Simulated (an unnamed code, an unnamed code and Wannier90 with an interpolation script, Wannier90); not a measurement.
## CaH2O2 (Portlandite): what limits a Wannier interpolation of GW

How do the Wannier model and the GW settings move the interpolated bands of CaH2O2 (Portlandite)?

Method: maximally localised Wannier functions from the overlaps of LDA states (plane waves, PAW), in Wannier90 4.0.3.

Report form: the programs' logs are mostly left out.

## Step 1: The starting structure

It takes space group P-3m1 (No. 164, trigonal). The conventional cell has a = 3.589 Å, b = 3.589 Å, c = 4.911 Å, α = 90.00°, β = 90.00°, γ = 120.00°. Nearest to Ca lie 6 O at 2.36 Å. H has 1 O at 0.98 Å nearest. Nearest to O lie 1 H at 0.98 Å and 3 Ca at 2.36 Å. Farther neighbours and most contacts between anions are not listed.

As a file:

```cif
data_structure
_symmetry_space_group_name_H-M 'P 1'
_symmetry_Int_Tables_number 1
_cell_length_a 3.5890
_cell_length_b 3.5890
_cell_length_c 4.9110
_cell_angle_alpha 90.000
_cell_angle_beta 90.000
_cell_angle_gamma 120.000
_cell_volume 54.78
loop_
_atom_site_label
_atom_site_type_symbol
_atom_site_fract_x
_atom_site_fract_y
_atom_site_fract_z
_atom_site_occupancy
Ca1 Ca 0.00000 0.00000 0.00000 1
H2 H 0.33333 0.66667 0.57265 1
H3 H 0.66667 0.33333 0.42735 1
O4 O 0.33333 0.66667 0.77158 1
O5 O 0.66667 0.33333 0.22842 1
```

Geometry: measured cell, ions relaxed with LDA. The runs that relaxed it are not among those shown.

## Step 2: Wannier model on 12×12×8, by Wannier90

Localised functions give a small Hamiltonian that interpolates between mesh points at no cost.

The input, w.win:

```
num_iter = 1200
conv_tol = 1.0e-8
conv_window = 5
dis_num_iter = 4000
dis_conv_tol = 1.0e-8
dis_mix_ratio = 0.7
write_hr = true
use_ws_distance = false
num_print_cycles = 50
! dft wannier90 interface
! projections by site (counted from 0) and shell: 0 4S, 1 1S, 2 1S, 3 2P, 4 2P
! states of the run's bands (counted from 1): 1-26
num_bands = 26
num_wann  = 9
dis_win_min = 0.37
dis_win_max = 20.42
dis_froz_min = 0.37
dis_froz_max = 8.38
guiding_centres = true

begin unit_cell_cart
Ang
         3.58900000001019                      0.0                      0.0
       -1.794500000005095        3.108165174191175                      0.0
                      0.0                      0.0                    4.911
end unit_cell_cart

begin atoms_frac
Ca                       0.0                      0.0                      0.0
H         0.3333333333333333       0.6666666666666666             0.5726489655
H         0.6666666666666666       0.3333333333333333             0.4273510345
O         0.3333333333333333       0.6666666666666666             0.7715782124
O         0.6666666666666666       0.3333333333333333             0.2284217876
end atoms_frac

mp_grid = 12 12 8

[... the mesh's points ...]
```

Started as:

```
> OMP_NUM_THREADS=1 mpirun -n 8 wannier90.x w > wannier90.x.log
```

Numbers from this step:

- gauge-invariant spread: 17.38 Å²
- diagonal spread: 0.3093 Å²
- off-diagonal spread: 1.491 Å²
- total spread: 19.18 Å²
- disentanglement steps: 581
- r.m.s. interpolation error: 0.001030 eV
- r.m.s. error near the gap: 0.001032 eV

Near the gap the model misses directly solved bands by 1.0 meV r.m.s. and by 11 meV at most in the window tested. This tests the starting bands, not the corrections carried with them.

## Step 3: Wannier model on 12×12×8, by the program's own minimiser

This step: maximally localised Wannier functions, LDA, plane waves, PAW.

The input, input.yaml:

```yaml
crystal:
  lattice:
    - [3.589, 0.0, 0.0]
    - [-1.7945, 3.1081651742, 0.0]
    - [0.0, 0.0, 4.911]
  atoms:
    - { symbol: Ca, position: [0.0, 0.0, 0.0] }
    - { symbol: H, position: [0.3333333333, 0.6666666667, 0.5726489655] }
    - { symbol: H, position: [0.6666666667, 0.3333333333, 0.4273510345] }
    - { symbol: O, position: [0.3333333333, 0.6666666667, 0.7715782124] }
    - { symbol: O, position: [0.6666666667, 0.3333333333, 0.2284217876] }
kpoints:
  mp_grid: { grid: [6, 6, 4] }
hamiltonian:
  xc: lda
scf:
  occupations: { method: fixed }
  n_extra_bands: 30
output:
  wannier:
    kmesh: [12, 12, 8]
    projections:
      - { species: Ca, l: s, shell: 4 }
      - { species: H, l: s, shell: 1 }
      - { species: O, l: p, shell: 2 }
    minimise: true
    write_hr: true
    seedname: w
    conv_tol: 1.0e-06
    max_iter: 20000
    stability_check: false
    disentanglement:
      window: [0.37, 20.42]
      frozen_window: [0.37, 8.38]
      conv_tol: 1.0e-08
```

Started as:

```
> dft run input.yaml --threads 8 --pin off --max-ram 18432MiB --backend cpu --events-out ev --progress --plain --runs-dir out
```

Wall time 18 s (8 threads); peak memory 1.2 GiB.

Numbers from this step:

```yaml
gauge_invariant_spread: 13.16 Å²
diagonal_spread: 0.02710 Å²
off_diagonal_spread: 0.3497 Å²
total_spread: 13.53 Å²
least_projectability: 4.89e-10
localisation_steps: 139
disentanglement_steps: 3971
r_m_s_interpolation_error: 0.001930 eV
r_m_s_error_near_the_gap: 0.001935 eV
```

Near the gap the model misses directly solved bands by 1.9 meV r.m.s. and by 21 meV at most in the window tested. This tests the starting bands, not the corrections carried with them.

Frozen up to 5.85 eV; above it the model need not follow the bands. The electronic bands at the labelled points (eV, zero at the valence-band top; v1 is the highest filled band, c1 the lowest empty one):

```
    point     v4     v3     v2     v1    c1    c2    c3     c4
        Γ  -1.18  -1.18   0.00   0.00  3.85  7.58  8.64   9.81
  halfway  -1.24  -1.01  -0.93  -0.26  5.25  7.60  8.82  10.15
        M  -2.00  -0.88  -0.69  -0.66  7.30  7.52  8.78  10.12
  halfway  -1.86  -1.14  -0.95  -0.36  7.42  7.66  8.64  10.26
        K  -1.65  -1.27  -1.27  -0.21  7.76  7.86  8.22  10.35
  halfway  -1.26  -1.07  -1.03  -0.29  5.57  7.65  8.81  10.17
        Γ  -1.18  -1.18   0.00   0.00  3.85  7.58  8.64   9.81
  halfway  -1.12  -1.12  -0.09  -0.09  4.49  7.35  9.12   9.91
        A  -1.05  -1.05  -0.18  -0.18  5.35  7.09  8.92  10.00
  halfway  -0.97  -0.91  -0.76  -0.33  5.83  7.56  9.55  10.23
        L  -1.35  -0.99  -0.95  -0.35  7.62  8.25  9.34  10.26
  halfway  -1.28  -1.12  -0.85  -0.63  7.87  8.38  9.28  10.04
        H  -1.10  -1.10  -1.08  -0.82  8.14  8.78  8.91   9.94
  halfway  -1.08  -0.84  -0.71  -0.51  6.15  7.65  9.71  10.41
        A  -1.05  -1.05  -0.18  -0.18  5.35  7.09  8.92  10.00
jump to L  -1.35  -0.99  -0.95  -0.35  7.62  8.25  9.34  10.26
  halfway  -1.71  -0.90  -0.87  -0.44  7.42  7.90  8.96  10.18
        M  -2.00  -0.88  -0.69  -0.66  7.30  7.52  8.78  10.12
jump to H  -1.10  -1.10  -1.08  -0.82  8.14  8.78  8.91   9.94
  halfway  -1.46  -1.18  -1.18  -0.42  7.97  8.14  8.56  10.27
        K  -1.65  -1.27  -1.27  -0.21  7.76  7.86  8.22  10.35
```

The same for Kohn-Sham, solved directly:

```
point     v4     v3     v2     v1    c1    c2    c3    c4
    Γ  -1.18  -1.18   0.00   0.00  3.85  7.56  7.91  7.91
    M  -2.00  -0.88  -0.69  -0.66  5.91  7.05  7.35  9.10
    K  -1.65  -1.27  -1.27  -0.21  6.60  7.00  7.00  9.06
    Γ  -1.18  -1.18   0.00   0.00  3.85  7.56  7.91  7.91
    A  -1.05  -1.05  -0.18  -0.18  5.35  7.06  7.74  7.74
    L  -1.35  -0.99  -0.95  -0.35  6.75  7.38  8.00  8.68
    H  -1.10  -1.10  -1.08  -0.82  7.86  7.86  8.12  8.76
    A  -1.05  -1.05  -0.18  -0.18  5.35  7.06  7.74  7.74
    L  -1.35  -0.99  -0.95  -0.35  6.75  7.38  8.00  8.68
    M  -2.00  -0.88  -0.69  -0.66  5.91  7.05  7.35  9.10
    H  -1.10  -1.10  -1.08  -0.82  7.86  7.86  8.12  8.76
    K  -1.65  -1.27  -1.27  -0.21  6.60  7.00  7.00  9.06
```

## Step 4: Wannier model on 6×6×4, by Wannier90

This step: maximally localised Wannier functions from the overlaps of LDA states (plane waves, PAW).

w.win: that of step 2 with these lines changed.

```diff
@@ -35,3 +35,3 @@
 
-mp_grid = 12 12 8
+mp_grid = 6 6 4
```

Started as:

```
> OMP_NUM_THREADS=1 mpirun -n 8 wannier90.x w > wannier90.x.log
```

Frozen up to 5.85 eV; above it the model need not follow the bands. Electronic bands along the path, in eV, zero at the valence-band top; v1 is the highest filled band, c1 the lowest empty one:

```csv
point,v4,v3,v2,v1,c1,c2,c3,c4
Γ,-1.18,-1.18,0.00,0.00,3.85,7.64,8.87,9.86
halfway,-1.25,-1.01,-0.93,-0.26,5.23,7.55,8.92,10.10
M,-2.00,-0.88,-0.69,-0.66,7.28,7.51,8.88,10.23
halfway,-1.86,-1.15,-0.95,-0.36,7.40,7.70,8.71,10.35
K,-1.65,-1.27,-1.27,-0.21,7.79,7.88,8.25,10.34
halfway,-1.26,-1.07,-1.03,-0.29,5.57,7.66,9.05,10.18
Γ,-1.18,-1.18,0.00,0.00,3.85,7.64,8.87,9.86
halfway,-1.12,-1.12,-0.09,-0.09,4.49,7.36,9.22,9.94
A,-1.05,-1.05,-0.18,-0.18,5.35,7.10,9.03,10.01
halfway,-0.97,-0.91,-0.76,-0.33,6.00,7.57,9.66,10.15
L,-1.35,-0.99,-0.95,-0.35,7.69,8.36,9.41,10.27
halfway,-1.28,-1.12,-0.85,-0.63,7.90,8.47,9.31,10.03
H,-1.10,-1.10,-1.08,-0.82,8.14,8.78,8.91,10.00
halfway,-1.08,-0.84,-0.71,-0.51,6.30,7.66,9.57,10.43
A,-1.05,-1.05,-0.18,-0.18,5.35,7.10,9.03,10.01
jump to L,-1.35,-0.99,-0.95,-0.35,7.69,8.36,9.41,10.27
halfway,-1.71,-0.90,-0.87,-0.44,7.45,7.97,9.06,10.24
M,-2.00,-0.88,-0.69,-0.66,7.28,7.51,8.88,10.23
jump to H,-1.10,-1.10,-1.08,-0.82,8.14,8.78,8.91,10.00
halfway,-1.46,-1.18,-1.18,-0.42,8.00,8.16,8.57,10.27
K,-1.65,-1.27,-1.27,-0.21,7.79,7.88,8.25,10.34
```

The same for Kohn-Sham, solved directly:

(Unchanged from step 3.)

The loop ended before it converged.

## Step 5: G0W0: 6×6×4 mesh, 206 empty bands, screening to 140 eV

Now the one-shot GW correction: screening in the RPA, then the self-energy of the levels asked for.

This step: G0W0 on LDA, plane waves, PAW.

input.yaml, the sections that differ from step 3:

```yaml
scf:
  occupations: { method: fixed }
gw:
  n_empty_bands: 206
  ecut_chi: 140.0
  qp_bands: [v4, c1]
  screening: { model: contour_deformation }
# crystal, kpoints, hamiltonian: as in step 3
# output: removed
```

Started as:

```
> dft run input.yaml --threads 8 --pin off --max-ram 18432MiB --backend cpu --events-out ev --progress --plain --runs-dir out
```

It took 69 s on 8 threads; peak memory 0.89 GiB; 8.3 min of CPU time.

The G0W0 gap on the mesh is 6.485 eV.

## Step 6: G0W0: 3×3×2 mesh, 206 empty bands, screening to 140 eV

input.yaml: that of step 5 with these lines changed.

```diff
@@ -12,3 +12,3 @@
 kpoints:
-  mp_grid: { grid: [6, 6, 4] }
+  mp_grid: { grid: [3, 3, 2] }
 hamiltonian:
```

It took 3.3 s on 8 threads; peak memory 0.67 GiB.

The G0W0 gap on the mesh is 6.467 eV.

## Step 7: G0W0: 6×6×4 mesh, 95 empty bands, screening to 84 eV

input.yaml: that of step 6 with these lines changed.

```diff
@@ -12,3 +12,3 @@
 kpoints:
-  mp_grid: { grid: [3, 3, 2] }
+  mp_grid: { grid: [6, 6, 4] }
 hamiltonian:
@@ -18,4 +18,4 @@
 gw:
-  n_empty_bands: 206
-  ecut_chi: 140.0
+  n_empty_bands: 95
+  ecut_chi: 84
   qp_bands: [v4, c1]
```

Wall time 21 s (8 threads); peak memory 0.47 GiB; 2.1 min of CPU time.

The G0W0 gap on the mesh is 6.290 eV.

## Step 8: G0W0: 6×6×4 mesh, 206 empty bands, screening to 140 eV, plasmon pole

input.yaml: that of step 7 with these lines changed.

```diff
@@ -18,5 +18,5 @@
 gw:
-  n_empty_bands: 95
-  ecut_chi: 84
+  n_empty_bands: 206
+  ecut_chi: 140.0
   qp_bands: [v4, c1]
-  screening: { model: contour_deformation }
+  screening: { model: godby_needs }
```

Wall time 1.7 min (8 threads); peak memory 1.1 GiB; 13 min of CPU time.

The G0W0 gap on the mesh is 6.474 eV.

## Step 9: Interpolated results

Times are wall times on 8 threads of Arm Neoverse V2, shared host, good to a factor of about two.

```
GW mesh  empty bands  cutoff (eV)            frequency  gap on mesh (eV)  gap over zone (eV)  direct gap (eV)  valence width (eV)  GW time
  6×6×4          206          140  contour deformation             6.485               6.485            6.485               2.197     69 s
  3×3×2          206          140  contour deformation             6.467               6.473            6.473               2.152    3.3 s
  6×6×4           95           84  contour deformation             6.290               6.290            6.290               2.272     21 s
  6×6×4          206          140         plasmon pole             6.474               6.474            6.474               2.324  1.7 min
```

## Step 10: Summary of results

```json
{"6×6×4 mesh, 206 empty bands, screening to 140 eV": "6.49 eV", "3×3×2 mesh, 206 empty bands, screening to 140 eV": "6.47 eV", "6×6×4 mesh, 95 empty bands, screening to 84 eV": "6.29 eV", "6×6×4 mesh, 206 empty bands, screening to 140 eV, plasmon pole": "6.47 eV"}
```

**Reading.** The largest change, −0.20 eV in the gap over the zone, comes with 6×6×4 mesh, 95 empty bands, screening to 84 eV. The first run is a reference, not a converged one, and where a row moves several settings no single cause can be named. Rows on another GW mesh add that mesh's corrections to the bands of the one model. The program's own minimiser (12×12×8): the miss near the gap goes from 1 (the model on 12×12×8) to 2 meV and the total spread from 19.2 to 13.5 Å². Coarser Wannier mesh (6×6×4): the miss near the gap goes from 1 (the model on 12×12×8) to 4 meV and the total spread from 19.2 to 12.8 Å². With 3×3×2 mesh, 206 empty bands, screening to 140 eV the gap over the zone moves by −0.01 eV and that on the mesh by −0.02 eV. With 6×6×4 mesh, 95 empty bands, screening to 84 eV the gap over the zone moves by −0.20 eV and that on the mesh by −0.19 eV. With 6×6×4 mesh, 206 empty bands, screening to 140 eV, plasmon pole the gap over the zone moves by −0.01 eV and that on the mesh by −0.01 eV. Gaps over the zone and on the mesh differ where an edge lies off the mesh, or where a GW run starts from another density: the starting gap over the zone is 3.854 eV, on the GW meshes it is 3.854 eV and 3.848 eV.

[Paths, hosts, dates, memory and timing lines, banners, echoed tables and standing remarks are left out of the program output.]

[Logs are printed without paths, hosts, clocks, repeated set-up lines and the standing remarks that a program may print on its own settings, such as how far it seeks lower states.]

[Runs of the session that timed out or met a known fault of the program may be left out.]

[Hosts, paths, dates, database ids (printed as entryN), source tags and the programs' standing remarks are cut or masked in the printed files.]
